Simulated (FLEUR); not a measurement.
# RbMnF3: two couplings from three orders, and a test

Aim: get Heisenberg couplings of RbMnF3 from the energies of collinear orders, with pencil and paper, and test them on an order left out of the fit.

Program: FLEUR MaX-R8.1. Level of theory: PBE with U = 4 eV on Mn d; all-electron FLAPW, Dirac cores, scalar-relativistic bands. Results are calculated unless marked as measured.

**Measured values to reproduce.**

“Incipient geometric lattice instability of cubic fluoroperovskites” (2021, arxiv:2110.13026) quotes from earlier work for RbMnF3, cubic perovskite (literature value for the cubic antiferromagnet): ordering temperature (Neel temperature) 83.5 K.

### 1. Starting point

It takes space group Pm-3m (No. 221, cubic). Conventional cell: a = 4.232 Å, b = 4.232 Å, c = 4.232 Å, α = 90.00°, β = 90.00°, γ = 90.00°. Rb has 12 F at 2.99 Å nearest. Nearest to Mn lie 6 F at 2.12 Å. Nearest to F lie 2 Mn at 2.12 Å and 4 Rb at 2.99 Å. Farther neighbours and most contacts between anions are not listed.

Coordinates:

```
Rb Mn F
1.0
     4.23247    0.00000    0.00000
     0.00000    4.23247    0.00000
     0.00000    0.00000    4.23247
Rb Mn F
1 1 3
Direct
  0.00000 0.00000 0.00000
  0.50000 0.50000 0.50000
  0.50000 0.00000 0.50000
  0.50000 0.50000 0.00000
  0.00000 0.50000 0.50000
```

The cell comes from a database of computed structures and need not be the stable phase.

### 2. The parallel order

All energies count from this run. The U counters the self-interaction that shrinks the moments of a localised shell.

inpgen writes inp.xml from crystal.txt; cutoffs, mixing, functional, smearing and local orbitals are then set in the file. The k list default-1 (kpts.xml, not shown) is a Γ-centred 6×6×6 mesh; where the ranks do not divide the number of points, some are split in two of half the weight.

Input file inp.xml:

```
<?xml version="1.0" encoding="UTF-8" standalone="no"?>
<fleurInput fleurInputVersion="0.39">
   <comment>
      RbMnF3
   </comment>
   <calculationSetup>
      <cutoffs Kmax="4.26" Gmax="12.8" GmaxXC="12.8" numbands="0"/>
      <scfLoop itmax="120" minDistance="0.0001" maxIterBroyd="15" imix="Anderson" alpha="0.05" precondParam="0.0" spinf="2.0" sdNocoIR="T"/>
      <coreElectrons ctail="T" frcor="F" kcrel="0" coretail_lmax="0"/>
      <xcFunctional name="pbe" relativisticCorrections="F"/>
      <magnetism jspins="2"/>
      <soc l_soc="F" theta="0.0" phi="0.0" spav="F"/>
      <expertModes spex="0" secvar="F"/>
      <geometryOptimization l_f="F" forcealpha="1.0" forcemix="BFGS" epsdisp="0.00001" epsforce="0.00001"/>
      <ldaU l_linMix="F" mixParam="0.05" spinf="1.0"/>
   </calculationSetup>
   <cell>
      <bzIntegration valenceElectrons="45.0" mode="hist" fermiSmearingEnergy="0.00183747">
         <kPointListSelection listName="default-1"/>
         <xi:include xmlns:xi="http://www.w3.org/2001/XInclude" href="kpts.xml"> </xi:include>
      </bzIntegration>
      <xi:include xmlns:xi="http://www.w3.org/2001/XInclude" href="sym.xml"> </xi:include>
      <bulkLattice scale="1.0">
         <bravaisMatrix>
            <row-1>    7.9982131745996679     0.0000000000000000     0.0000000000000000</row-1>
            <row-2>    0.0000000000000000     7.9982131745996679     0.0000000000000000</row-2>
            <row-3>    0.0000000000000000     0.0000000000000000     7.9982131745996679</row-3>
         </bravaisMatrix>
      </bulkLattice>
   </cell>
   <atomSpecies>
      <species name="Rubidium (Rb)" element="Rb" atomicNumber="37">
         <mtSphere radius="2.8" gridPoints="925" logIncrement="0.014"/>
         <atomicCutoffs lmax="10" lnonsphr="8"/>
         <electronConfig flipSpins="F">
            <coreConfig>(1s1/2) (2s1/2) (2p1/2) (2p3/2) (3s1/2) (3p1/2) (3p3/2) (3d3/2) (3d5/2)</coreConfig>
            <valenceConfig>(4s1/2) (4p1/2) (4p3/2) (5s1/2)</valenceConfig>
            <stateOccupation state="(5s1/2)" spinUp="0.500000" spinDown="0.500000"/>
         </electronConfig>
         <energyParameters s="5" p="5" d="4" f="4"/>
         <lo type="SCLO" l="0" n="4" eDeriv="0"/>
         <lo type="SCLO" l="1" n="4" eDeriv="0"/>
      </species>
      <species name="Manganese 4.501" element="Mn" atomicNumber="25">
         <mtSphere radius="2.49" gridPoints="823" logIncrement="0.015"/>
         <atomicCutoffs lmax="10" lnonsphr="8"/>
         <electronConfig flipSpins="F">
            <coreConfig>(1s1/2) (2s1/2) (2p1/2) (2p3/2)</coreConfig>
            <valenceConfig>(3s1/2) (3p1/2) (3p3/2) (4s1/2) (3d3/2) (3d5/2)</valenceConfig>
            <stateOccupation state="(3d3/2)" spinUp="1.7505" spinDown="0.2495"/>
            <stateOccupation state="(3d5/2)" spinUp="3.0" spinDown="0.0"/>
         </electronConfig>
         <energyParameters s="4" p="4" d="3" f="4"/>
         <ldaU l="2" U="4.0" J="0.0" l_amf="F"/>
         <lo type="SCLO" l="0" n="3" eDeriv="0"/>
         <lo type="SCLO" l="1" n="3" eDeriv="0"/>
      </species>
      <species name="Fluorine (F)" element="F" atomicNumber="9">
         <mtSphere radius="1.41" gridPoints="467" logIncrement="0.023"/>
         <atomicCutoffs lmax="6" lnonsphr="4"/>
         <electronConfig flipSpins="F">
            <coreConfig>(1s1/2)</coreConfig>
            <valenceConfig>(2s1/2) (2p1/2) (2p3/2)</valenceConfig>
            <stateOccupation state="(2p1/2)" spinUp="0.833333" spinDown="0.833333"/>
            <stateOccupation state="(2p3/2)" spinUp="1.666667" spinDown="1.666667"/>
         </electronConfig>
         <energyParameters s="2" p="2" d="3" f="4"/>
      </species>
   </atomSpecies>
   <atomGroups>
      <atomGroup species="Rubidium (Rb)">
         <relPos label="                   1">.0000000000 .0000000000 .0000000000</relPos>
         <force calculate="T" relaxXYZ="TTT"/>
      </atomGroup>
      <atomGroup species="Manganese 4.501">
         <relPos label="                   2">1.000/2.000 1.000/2.000 1.000/2.000</relPos>
         <force calculate="T" relaxXYZ="TTT"/>
      </atomGroup>
      <atomGroup species="Fluorine (F)">
         <relPos label="                   3">1.000/2.000 .0000000000 1.000/2.000</relPos>
         <relPos label="                   4">1.000/2.000 1.000/2.000 .0000000000</relPos>
         <relPos label="                   5">.0000000000 1.000/2.000 1.000/2.000</relPos>
         <force calculate="T" relaxXYZ="TTT"/>
      </atomGroup>
   </atomGroups>
   <output dos="F" band="F" slice="F">
      <bandDOS minEnergy="-.5*Htr" maxEnergy="0.5*Htr" sigma="0.015" storeEVData="T"/>
      <plotting iplot="0" polar="F">
         <plot TwoD="T" vec1="  1.0  0.0  0.0" vec2="  0.0  1.0  0.0" vec3="  0.0  0.0  1.0" zero="  0.0  0.0  0.0" file="plot"/>
      </plotting>
      <moessbauerParams electricFieldGradient="F" isomerShift="F" coreHyperfine="F" valenceHyperfine="F"/>
   </output>
</fleurInput>
```

Input file crystal.txt:

```
RbMnF3
&input film=F cartesian=F /
4.23247214000  0.00000000000  0.00000000000
0.00000000000  4.23247214000  0.00000000000
0.00000000000  0.00000000000  4.23247214000
1.8897261246
1.0 1.0 1.0

5
37 0.00000000000  0.00000000000  0.00000000000
25 0.50000000000  0.50000000000  0.50000000000 : 4.501
9 0.50000000000  0.00000000000  0.50000000000
9 0.50000000000  0.50000000000  0.00000000000
9 0.00000000000  0.50000000000  0.50000000000

&kpt div1=6 div2=6 div3=6 gamma=T /
```

Started as:

```bash
> OMP_NUM_THREADS=1 inpgen -f crystal.txt > inpgen.log  # inp.xml is then edited as shown
> OMP_NUM_THREADS=1 mpirun -n 4 fleur_MPI > fleur.log
```

Output:

```text
Welcome to FLEUR        (www.flapw.de)
      MaX-Release 8.1          (www.max-centre.eu)

 ========== k-point set info ==========
 Selected k-point list: default-1
 k-point list type: mesh
 6 x 6 x 6
 Number of k points: 20

 [... set-up left out ...]
 no density matrix found ... skipping LDA+U
 Reset of history
 Iteration:     1   Distance:      13.17660944 me/bohr^3
 Iteration:     2   Distance:      11.78524408 me/bohr^3
 Iteration:     3   Distance:      10.34612207 me/bohr^3
 Iteration:     4   Distance:       5.71013710 me/bohr^3
[...]
[... left out ...]
            <freeEnergy value="-4439.9515027603"/>
            <extrapolationTo0K value="-4439.9515027603"/>
         </totalEnergy>
         [... left out ...]
         <ldaUDensityMatrixConvergence>
            <distance spin="1" distance="0.000002"/>
            <distance spin="2" distance="0.000001"/>
         </ldaUDensityMatrixConvergence>
         <densityConvergence units="me/bohr^3">
            <chargeDensity spin="1" distance="0.0000841850"/>
            <chargeDensity spin="2" distance="0.0000414246"/>
            <overallChargeDensity distance="0.0000885819"/>
            <spinDensity distance="0.0000987901"/>
         </densityConvergence>
      </iteration>
```

The job ended after 45 s (4 MPI ranks of Intel Xeon Platinum 8259CL at 2.50GHz (Skylake/Cascade Lake), shared host; peak memory 0.35 GiB).

Spin moment in the muffin-tin sphere by atom:

```csv
atom,spin moment in the muffin-tin sphere (μB)
Rb1,0.00
Mn2,4.74
F3,0.04
F4,0.04
F5,0.04
```

This step gave:

```
free energy                                                       : -120817.2353 eV
program's band gap on this mesh (in a metal only a level spacing) : 3.023 eV
magnetization                                                     : 5 μB
final state                                                       : ferromagnetic
```

After 16 cycles the largest moment stands at 4.74 μB.

### 3. The orders used for the fit

The other orders were run with the same settings, on meshes that hold the same points. Free energies are divided by the number of Mn atoms; q is in fractions of the reciprocal vectors of the first run's cell.

```csv
order,atoms,mesh,free energy (eV),eV per Mn,largest moment (μB)
F +,5,6×6×6,-120817.2353,-120817.2353,4.74
"AF q=(0,0,1/2) +-",10,6×6×3,-241634.4885,-120817.2443,4.72
"AF q=(0,1/2,1/2) +-",10,6×3×6,-241634.5050,-120817.2525,4.71
```

### 4. Counting neighbours

With E = −Σ J e_i·e_j over ordered pairs of unit vectors, turning a neighbour from parallel to opposed costs 2J a Mn atom. So an order lies 2 Σ n J over the parallel one, n being the opposed neighbours in each shell.

```csv
shell,distance (Å),neighbours,"opposed in AF q=(0,0,1/2) +-","opposed in AF q=(0,1/2,1/2) +-","opposed in AF q=(1/2,1/2,1/2) +-"
J1,4.23,6,2,4,6
J2,5.99,12,8,8,0
J3,7.33,8,8,0,8
```

Only J1 and J2 are kept.

### 5. Solving

```
2 × 2 × J1 + 2 × 8 × J2 = -9.0 meV    (AF q=(0,0,1/2) +-)
2 × 4 × J1 + 2 × 8 × J2 = -17.2 meV    (AF q=(0,1/2,1/2) +-)
J1 = -2.05 meV
J2 = -0.05 meV
```

### 6. The test

The couplings now give the orders that were left out:

```
2 × 6 × (-2.05) = -24.6 meV    (AF q=(1/2,1/2,1/2) +-)
```

The runs themselves:

```csv
order,atoms,mesh,free energy (eV),eV per Mn,largest moment (μB),over the parallel order (meV),foretold (meV)
"AF q=(1/2,1/2,1/2) +-",10,3×6×6,-241634.5200,-120817.2600,4.70,-24.8,-24.6
```

### 7. Mean-field temperature

```
gain of AF q=(1/2,1/2,1/2) +- over disorder = (6 − 2 × 6) × (-2.05) + (12 − 2 × 0) × (-0.05) = 11.7 meV
T = 2 × 11.7 / (3 × 0.08617) = 91 K
```

### 8. What came out

```
J1 (Mn–Mn at 4.23 Å)                : -2.05 meV
J2 (Mn–Mn at 5.99 Å)                : -0.05 meV
largest miss on the orders left out : 0.20 meV
mean-field ordering temperature     : 91 K
```

The model misses the order left out by 0.20 meV, 0.81 % of the largest distance from the parallel order, so it holds on this test. The largest moments of the orders differ by 0.78 % of the greatest. Shells that were dropped are folded into the couplings or show in the miss. Mean field overstates the temperature of the model, and classical spins understate it for small quantum spins, by up to the factor (S+1)/S.

Comparison with the measured values:

```
                             quantity  measured  PBE with U = 4 eV on Mn d
ordering temperature (mean field) (K)      83.5                91 (+8.4 %)
```

Measured values from arxiv:2110.13026 (2021).

Verdict: The ordering temperature is off by +8.4 %: fair agreement. No cell relaxation is part of this session.

[Logs and program files are shortened in this print: banners, set-up blocks, solver, clock and traceback lines can be left out without a mark of their own.]

[Logs are printed without paths, hosts, clocks, repeated set-up lines and the standing remarks that a program may print on its own settings, such as how far it seeks lower states.]

[Hosts, paths, dates, database ids (printed as entryN), source tags and the programs' standing remarks are cut or masked in the printed files.]

[Where a cell is said to come from a database of computed structures, the database is the Materials Project.]
